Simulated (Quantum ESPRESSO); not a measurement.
# Bands by layer and vacuum level of bilayer T-PtS2, part 5 of 8

Aim: the bands that angle-resolved photoemission would see on bilayer T-PtS2, and the vacuum level. Spin–orbit coupling is left out of the bands unless a step names it.

Quantum ESPRESSO 7.5; DFT, PBE, plane waves, ultrasoft GBRV pseudopotentials, scalar-relativistic.

So far, gap on the k-mesh (eV): step 2 (the crystal that the slab is cut from: self-consistent run) 0.837.

### Step 6. Self-consistent run

The self-consistent run comes first.

The input, scf.in:

```
&control
  calculation = 'scf'
  prefix = 'pes'
  outdir = './tmp'
  pseudo_dir = './pp'
  tprnfor = .true.
/
&system
  ibrav = 0
  nat = 6
  ntyp = 2
  ecutwfc = 40.0
  ecutrho = 200.0
  occupations = 'smearing'
  nbnd = 36
  smearing = 'fd'
  degauss = 0.00147
/
&electrons
  conv_thr = 6e-09
  mixing_beta = 0.3
  electron_maxstep = 120
  mixing_mode = 'local-TF'
/
ATOMIC_SPECIES
S 32.0600 s_pbe_v1.4.uspp.F.UPF
Pt 195.0840 pt_pbe_v1.4.uspp.F.UPF
CELL_PARAMETERS angstrom
 3.546858360 -0.000000000 0.000000000
 -1.773429180 3.071669450 0.000000000
 0.000000000 0.000000000 22.326415200
ATOMIC_POSITIONS crystal
S 0.333333330 0.666666670 0.667867430
Pt 0.000000000 0.000000000 0.611949390
S 0.666666670 0.333333330 0.557167050
S 0.333333330 0.666666670 0.442832950
Pt 0.000000000 0.000000000 0.388050610
S 0.666666670 0.333333330 0.332132570
K_POINTS automatic
12 12 1 0 0 0
```

Run with:

```console
$ OMP_NUM_THREADS=1 mpirun -n 8 pw.x -nk 8 -in scf.in > scf.out
```

The program printed:

```text
[banner, memory and clock lines left out]
Program PWSCF v.7.5 starts

          URL

     Message from routine setup:
     using ibrav=0 with symmetry is DISCOURAGED, use correct ibrav instead

     G-vector sticks info

     bravais-lattice index     =            0
     lattice parameter (alat)  =       6.7026  a.u.
     unit-cell volume          =    1641.4737 (a.u.)^3
     number of atoms/cell      =            6
     number of atomic types    =            2
     number of electrons       =        56.00
     number of Kohn-Sham states=           36
     kinetic-energy cutoff     =      40.0000  Ry
     charge density cutoff     =     200.0000  Ry
     scf convergence threshold =      6.0E-09
     mixing beta               =       0.3000
     number of iterations used =            8  local-TF  mixing
     Exchange-correlation=  SLA  PW   PBX  PBC
                           (   1   4   3   4   0   0   0)

     celldm(1)=   6.702591  celldm(2)=   0.000000  celldm(3)=   0.000000
     celldm(4)=   0.000000  celldm(5)=   0.000000  celldm(6)=   0.000000

     crystal axes: (cart. coord. in units of alat)
               a(1) = (   1.000000  -0.000000   0.000000 )
               a(2) = (  -0.500000   0.866025   0.000000 )
               a(3) = (   0.000000   0.000000   6.294702 )

     reciprocal axes: (cart. coord. in units 2 pi/alat)
               b(1) = (  1.000000  0.577350 -0.000000 )
               b(2) = (  0.000000  1.154701 -0.000000 )
               b(3) = ( -0.000000 -0.000000  0.158864 )

     PseudoPot. # 1 for S  read from file:
     ./pp/s_pbe_v1.4.uspp.F.UPF
     Pseudo is Ultrasoft + core correction, Zval =  6.0
     Generated by new atomic code, or converted to UPF format
     Using radial grid of  907 points,  6 beta functions with:
                l(1) =   0
                l(2) =   0
                l(3) =   1
                l(4) =   1
                l(5) =   2
                l(6) =   2
     Q(r) pseudized with  8 coefficients,  rinner =    1.300   1.300   1.300
                                                       1.300   1.300

     PseudoPot. # 2 for Pt read from file:
     ./pp/pt_pbe_v1.4.uspp.F.UPF
     Pseudo is Ultrasoft + core correction, Zval = 16.0
     Generated by new atomic code, or converted to UPF format
     Using radial grid of  985 points,  6 beta functions with:
                l(1) =   0
                l(2) =   0
                l(3) =   1
                l(4) =   1
                l(5) =   2
                l(6) =   2
     Q(r) pseudized with  8 coefficients,  rinner =    1.300   1.300   1.300
                                                       1.300   1.300

     atomic species   valence    mass     pseudopotential
     S                 6.00    32.06000     S ( 1.00)
     Pt               16.00   195.08400     Pt( 1.00)

     12 Sym. Ops., with inversion, found

   Cartesian axes

     site n.     atom                  positions (alat units)
         1        S      tau(   1) = (  -0.0000000   0.5773503   4.2040262  )
         2        Pt     tau(   2) = (   0.0000000   0.0000000   3.8520388  )
         3        S      tau(   3) = (   0.5000000   0.2886751   3.5072004  )
         4        S      tau(   4) = (  -0.0000000   0.5773503   2.7875013  )
         5        Pt     tau(   5) = (   0.0000000   0.0000000   2.4426628  )
         6        S      tau(   6) = (   0.5000000   0.2886751   2.0906754  )

     number of k points=    19  Fermi-Dirac smearing, width (Ry)=  0.0015
                       cart. coord. in units 2pi/alat
        k(    1) = (   0.0000000   0.0000000   0.0000000), wk =   0.0138889
        k(    2) = (   0.0000000   0.0962250   0.0000000), wk =   0.0833333
        k(    3) = (   0.0000000   0.1924501   0.0000000), wk =   0.0833333
        k(    4) = (   0.0000000   0.2886751   0.0000000), wk =   0.0833333
        k(    5) = (   0.0000000   0.3849002   0.0000000), wk =   0.0833333
        k(    6) = (   0.0000000   0.4811252   0.0000000), wk =   0.0833333
        k(    7) = (   0.0000000  -0.5773503   0.0000000), wk =   0.0416667
        k(    8) = (   0.0833333   0.1443376   0.0000000), wk =   0.0833333
        k(    9) = (   0.0833333   0.2405626   0.0000000), wk =   0.1666667
        k(   10) = (   0.0833333   0.3367877   0.0000000), wk =   0.1666667
        k(   11) = (   0.0833333   0.4330127   0.0000000), wk =   0.1666667
        k(   12) = (   0.0833333   0.5292377   0.0000000), wk =   0.1666667
        k(   13) = (   0.1666667   0.2886751   0.0000000), wk =   0.0833333
        k(   14) = (   0.1666667   0.3849002   0.0000000), wk =   0.1666667
        k(   15) = (   0.1666667   0.4811252   0.0000000), wk =   0.1666667
        k(   16) = (   0.1666667   0.5773503   0.0000000), wk =   0.0833333
        k(   17) = (   0.2500000   0.4330127   0.0000000), wk =   0.0833333
        k(   18) = (   0.2500000   0.5292377   0.0000000), wk =   0.1666667
        k(   19) = (   0.3333333   0.5773503   0.0000000), wk =   0.0277778

     Dense  grid:    78177 G-vectors     FFT dimensions: (  32,  32, 192)

     Smooth grid:    56239 G-vectors     FFT dimensions: (  27,  27, 180)

     Initial potential from superposition of free atoms

     starting charge      54.9998, renormalised to      56.0000

     negative rho (up, down):  3.696E-01 0.000E+00
     Starting wfcs are   40 randomized atomic wfcs

     per-process dynamical memory:    83.0 Mb

     Self-consistent Calculation

     iteration #  1     ecut=    40.00 Ry     beta= 0.30
     Davidson diagonalization with overlap
     ethr =  1.00E-02,  avg # of iterations =  5.3

     negative rho (up, down):  3.441E-01 0.000E+00

     total energy              =    -518.19996191 Ry
     estimated scf accuracy    <       4.31646526 Ry

     iteration #  2     ecut=    40.00 Ry     beta= 0.30
     Davidson diagonalization with overlap
     ethr =  7.71E-03,  avg # of iterations =  1.0

     negative rho (up, down):  3.139E-01 0.000E+00

     total energy              =    -517.49369413 Ry
     estimated scf accuracy    <       1.93553177 Ry

     iteration #  3     ecut=    40.00 Ry     beta= 0.30
     Davidson diagonalization with overlap
     ethr =  3.46E-03,  avg # of iterations =  2.0

     negative rho (up, down):  3.411E-01 0.000E+00

     total energy              =    -517.90673215 Ry
     estimated scf accuracy    <       0.11135718 Ry

     iteration #  4     ecut=    40.00 Ry     beta= 0.30
     Davidson diagonalization with overlap
     ethr =  1.99E-04,  avg # of iterations =  6.0

     negative rho (up, down):  3.632E-01 0.000E+00

[...]
negative rho (up, down):  3.517E-01 0.000E+00

     total energy              =    -517.93764095 Ry
     estimated scf accuracy    <       0.00034589 Ry

     iteration #  9     ecut=    40.00 Ry     beta= 0.30
     Davidson diagonalization with overlap
     ethr =  6.18E-07,  avg # of iterations =  7.5

     negative rho (up, down):  3.495E-01 0.000E+00

     total energy              =    -517.93761145 Ry
     estimated scf accuracy    <       0.00009710 Ry

     iteration # 10     ecut=    40.00 Ry     beta= 0.30
     Davidson diagonalization with overlap
     ethr =  1.73E-07,  avg # of iterations =  4.6

     negative rho (up, down):  3.454E-01 0.000E+00

     total energy              =    -517.93747326 Ry
     estimated scf accuracy    <       0.00008945 Ry

     iteration # 11     ecut=    40.00 Ry     beta= 0.30
     Davidson diagonalization with overlap
     ethr =  1.60E-07,  avg # of iterations =  8.0

     negative rho (up, down):  3.451E-01 0.000E+00

     total energy              =    -517.93747949 Ry
     estimated scf accuracy    <       0.00002288 Ry

     iteration # 12     ecut=    40.00 Ry     beta= 0.30
     Davidson diagonalization with overlap
     ethr =  4.09E-08,  avg # of iterations =  4.5

     negative rho (up, down):  3.445E-01 0.000E+00

     total energy              =    -517.93747501 Ry
     estimated scf accuracy    <       0.00000930 Ry

     iteration # 13     ecut=    40.00 Ry     beta= 0.30
     Davidson diagonalization with overlap
     ethr =  1.66E-08,  avg # of iterations =  2.3

     negative rho (up, down):  3.444E-01 0.000E+00

     total energy              =    -517.93747692 Ry
     estimated scf accuracy    <       0.00000205 Ry

     iteration # 14     ecut=    40.00 Ry     beta= 0.30
     Davidson diagonalization with overlap
     ethr =  3.65E-09,  avg # of iterations =  2.0

     negative rho (up, down):  3.444E-01 0.000E+00

     total energy              =    -517.93747747 Ry
     estimated scf accuracy    <       0.00000025 Ry

     iteration # 15     ecut=    40.00 Ry     beta= 0.30
     Davidson diagonalization with overlap
     ethr =  4.40E-10,  avg # of iterations =  2.7

     negative rho (up, down):  3.444E-01 0.000E+00

     total energy              =    -517.93747755 Ry
     estimated scf accuracy    <       0.00000006 Ry

     iteration # 16     ecut=    40.00 Ry     beta= 0.30
     Davidson diagonalization with overlap
     ethr =  1.01E-10,  avg # of iterations =  2.9

     negative rho (up, down):  3.444E-01 0.000E+00

     End of self-consistent calculation

          k = 0.0000 0.0000 0.0000 (  7021 PWs)   bands (ev):

   -51.8743 -51.8743 -51.8743 -51.8743 -51.7938 -51.7938 -13.2833 -13.0335
   -11.1280 -10.6849  -4.7454  -4.6356  -4.6356  -4.6188  -4.6188  -3.9566
    -1.9445  -1.9445  -1.9307  -1.9307  -0.4690   0.1422   0.1428   0.5881
     0.5881   0.7367   0.7367   1.3582   3.9997   3.9997   4.3209   4.3209
     6.4041   6.4874   6.8984   7.1711

          k = 0.0000 0.0962 0.0000 (  7017 PWs)   bands (ev):

   -51.8757 -51.8757 -51.8747 -51.8747 -51.7936 -51.7936 -13.1955 -12.9458
   -11.1351 -10.7158  -4.7701  -4.6160  -4.5829  -4.5625  -4.5253  -3.8715
    -2.0887  -2.0587  -2.0233  -1.9989  -0.4563  -0.2503  -0.0365   0.6318
     0.6322   0.7822   0.8202   1.6080   3.5990   3.8688   3.8995   4.2195
     6.5684   6.7221   7.2521   7.3825

          k = 0.0000 0.1925 0.0000 (  7024 PWs)   bands (ev):

   -51.8797 -51.8797 -51.8757 -51.8756 -51.7931 -51.7931 -12.9424 -12.6942
   -11.1550 -10.7999  -4.7945  -4.5365  -4.4425  -4.4121  -4.2646  -3.6647
    -2.5654  -2.4779  -2.1805  -2.1366  -0.8590  -0.7632   0.1692   0.6495
     0.7080   0.8158   0.8575   1.5868   3.0775   3.1804   3.6317   4.0211
     6.9607   7.1454   7.6075   7.8840

          k = 0.0000 0.2887 0.0000 (  6990 PWs)   bands (ev):

   -51.8850 -51.8850 -51.8770 -51.8770 -51.7924 -51.7924 -12.5591 -12.3173
   -11.1813 -10.9134  -4.7702  -4.4137  -4.2715  -4.2260  -3.8889  -3.6382
    -3.2055  -2.9394  -2.2606  -2.1998  -1.1647  -1.0397   0.2975   0.3711
     0.4504   0.6394   0.6698   1.1963   2.6015   3.2870   3.5186   3.9330
     7.0630   7.4264   7.5554   7.8689

          k = 0.0000 0.3849 0.0000 (  7012 PWs)   bands (ev):

[...]
6.7674   6.9110   8.1174   8.3233

          k = 0.0000 0.4811 0.0000 (  7018 PWs)   bands (ev):

[...]
6.5641   6.7792   7.6716   8.2715

          k = 0.0000-0.5774 0.0000 (  7050 PWs)   bands (ev):

[...]
6.5428   6.7463   7.5108   7.9964

          k = 0.0833 0.1443 0.0000 (  7015 PWs)   bands (ev):

[...]
6.8422   7.0231   7.7311   7.8335

          k = 0.0833 0.2406 0.0000 (  7021 PWs)   bands (ev):

[...]
7.2947   7.4667   7.7122   8.1615

          k = 0.0833 0.3368 0.0000 (  7001 PWs)   bands (ev):

[...]
7.1516   7.4508   7.9659   8.1942

          k = 0.0833 0.4330 0.0000 (  7016 PWs)   bands (ev):

[...]
6.9255   7.0037   8.1542   8.7268

          k = 0.0833 0.5292 0.0000 (  7034 PWs)   bands (ev):

[...]
6.7743   6.9328   7.8314   8.4555

          k = 0.1667 0.2887 0.0000 (  7005 PWs)   bands (ev):

[...]
7.7113   7.9365   7.9688   7.9818

          k = 0.1667 0.3849 0.0000 (  7004 PWs)   bands (ev):

[...]
7.4392   7.7496   8.4456   8.5772

          k = 0.1667 0.4811 0.0000 (  7002 PWs)   bands (ev):

[...]
7.2504   7.4402   8.5766   9.1709

          k = 0.1667 0.5774 0.0000 (  7034 PWs)   bands (ev):

[...]
7.2051   7.3408   8.4717   9.2481

          k = 0.2500 0.4330 0.0000 (  6987 PWs)   bands (ev):

[...]
7.4235   8.0224   8.7643   9.0568

          k = 0.2500 0.5292 0.0000 (  7018 PWs)   bands (ev):

   -51.8920 -51.8920 -51.8860 -51.8860 -51.7908 -51.7907 -11.4000 -11.2879
   -11.1505 -11.1406  -4.8253  -4.8219  -4.3385  -4.1927  -3.8129  -3.7146
    -2.7448  -2.6191  -2.5933  -2.5164  -1.4131  -1.3954  -1.3886  -1.1130
    -0.1706  -0.0785   0.2641   0.6190   2.7719   3.1197   3.3621   3.7893
     7.3239   8.0224   9.1469   9.7032

          k = 0.3333 0.5774 0.0000 (  6999 PWs)   bands (ev):

   -51.8895 -51.8895 -51.8894 -51.8894 -51.7907 -51.7906 -11.2971 -11.2971
   -11.1228 -11.1228  -4.5988  -4.3851  -4.3851  -4.3299  -4.1815  -4.1815
    -2.5749  -2.5749  -2.4795  -2.4795  -1.6560  -1.5336  -1.5279  -1.0681
     0.0512   0.0512   0.3511   0.3511   2.8276   2.8276   3.5625   3.5625
     7.3066   8.2975   9.7941   9.7941

     the Fermi energy is     2.1116 ev

!    total energy              =    -517.93747756 Ry
     estimated scf accuracy    <          3.1E-09 Ry
     smearing contrib. (-TS)   =      -0.00000000 Ry
     internal energy E=F+TS    =    -517.93747756 Ry

     The total energy is F=E-TS. E is the sum of the following terms:
     one-electron contribution =   -2610.42301047 Ry
     hartree contribution      =    1316.99056359 Ry
     xc contribution           =    -147.49418122 Ry
     ewald contribution        =     922.98915054 Ry

     convergence has been achieved in  16 iterations

     negative rho (up, down):  3.444E-01 0.000E+00

     Forces acting on atoms (cartesian axes, Ry/au):

     atom    1 type  1   force =    -0.00000000   -0.00000000    0.00261371
     atom    2 type  2   force =     0.00000000    0.00000000    0.00343992
     atom    3 type  1   force =    -0.00000000   -0.00000000    0.00105480
     atom    4 type  1   force =     0.00000000   -0.00000000   -0.00105480
     atom    5 type  2   force =     0.00000000   -0.00000000   -0.00343992
     atom    6 type  1   force =    -0.00000000   -0.00000000   -0.00261371

     Total force =     0.006289     Total SCF correction =     0.000134

     XML data file, charge density, pseudopotentials, collected wavefunctions

                                        0.00s GPU  (     254 calls)
```

Elapsed: 61 s, on 8 MPI ranks of Arm Neoverse N1, shared host; 8.1 min of CPU time.

This step gave:

| Quantity | Value |
| --- | --- |
| free energy | -7046.8984 eV |
| Fermi energy | 2.112 eV |
| gap on the k-mesh | 0.9105 eV |

### Step 7. Planar potential and vacuum level

pp.x writes the bare plus Hartree potential and average.x takes its planar mean, whose flat part in the vacuum is the vacuum level.

The input, pp.in:

```
&inputpp
  prefix = 'pes'
  outdir = './tmp'
  filplot = 'v.dat'
  plot_num = 11
/
```

The input, average.in:

```
1
v.dat
1.0
400
3
3.779
```

Run with:

```console
$ OMP_NUM_THREADS=1 pp.x -in pp.in > pp.out
$ OMP_NUM_THREADS=1 average.x < average.in > average.out
```

The program printed:

```text
[banner, memory and clock lines left out]
Program POST-PROC v.7.5 starts

          URL

     ./tmp/pes.save/

     IMPORTANT: XC functional enforced from input :
     Exchange-correlation= PBE
                           (   1   4   3   4   0   0   0)
     Any further DFT definition will be discarded
     Please, verify this is what you really want

     G-vector sticks info

     negative rho (up, down):  3.444E-01 0.000E+00

     Calling punch_plot, plot_num =  11
     Writing data to file  v.dat
     Message from routine chdens:
     namelist plot not found or invalid, exiting
```

The job ended after 2.9 s (1 MPI rank).

Numbers from this step:

- ionisation potential, upper face: 5.640 eV
- upper vacuum level less the lowest empty level (Kohn–Sham affinity): 4.730 eV
- ionisation potential, lower face: 5.640 eV

The planar mean, electrostatic potential oscillates, so the rows of the table below give means over windows of 1 Å about each position, cut where the curve ends. Its maxima inside the range that stand out by 2 % of the span (Å: eV): 7.9: -8.74, 9.4: -9.32, 11.2: 4.03, 12.9: -9.32, 14.4: -8.74. Its minima: 7.5: -10.9, 8.7: -15.1, 9.8: -11.1, 12.5: -11.1, 13.7: -15.1, 14.8: -10.9.

From the valence-band maximum. Planar mean, electrostatic potential against z; means over each step:

z (Å), planar mean, electrostatic potential (eV) and a bar from the least value:
```
        0        5.6 ##############################
        1        5.6 ##############################
        2        5.6 ##############################
        3        5.6 ##############################
        4        5.6 ##############################
        5        5.6 ##############################
        6        4.9 #############################
        7       -4.4 #############
        8      -10.8 ###
        9      -12.6 
       10       -8.2 #######
       11        3.0 ##########################
       12       -4.2 ##############
       13      -11.2 ##
       14      -12.4 
       15       -8.2 #######
       16        3.6 ###########################
       17        5.5 ##############################
       18        5.6 ##############################
       19        5.6 ##############################
       20        5.6 ##############################
       21        5.6 ##############################
       22        5.6 ##############################
```

(Part 5 of 8 ends here.)

[Logs are printed without paths, hosts, clocks, repeated set-up lines and the standing remarks that a program may print on its own settings, such as how far it seeks lower states.]

[Hosts, paths, dates, database ids (printed as entryN), source tags and the programs' standing remarks are cut or masked in the printed files.]

[Maps of the electrostatic potential energy from the unnamed code leave out the sawtooth potential of an applied field or a dipole correction, so their vacuum need not be flat; work functions include it.]
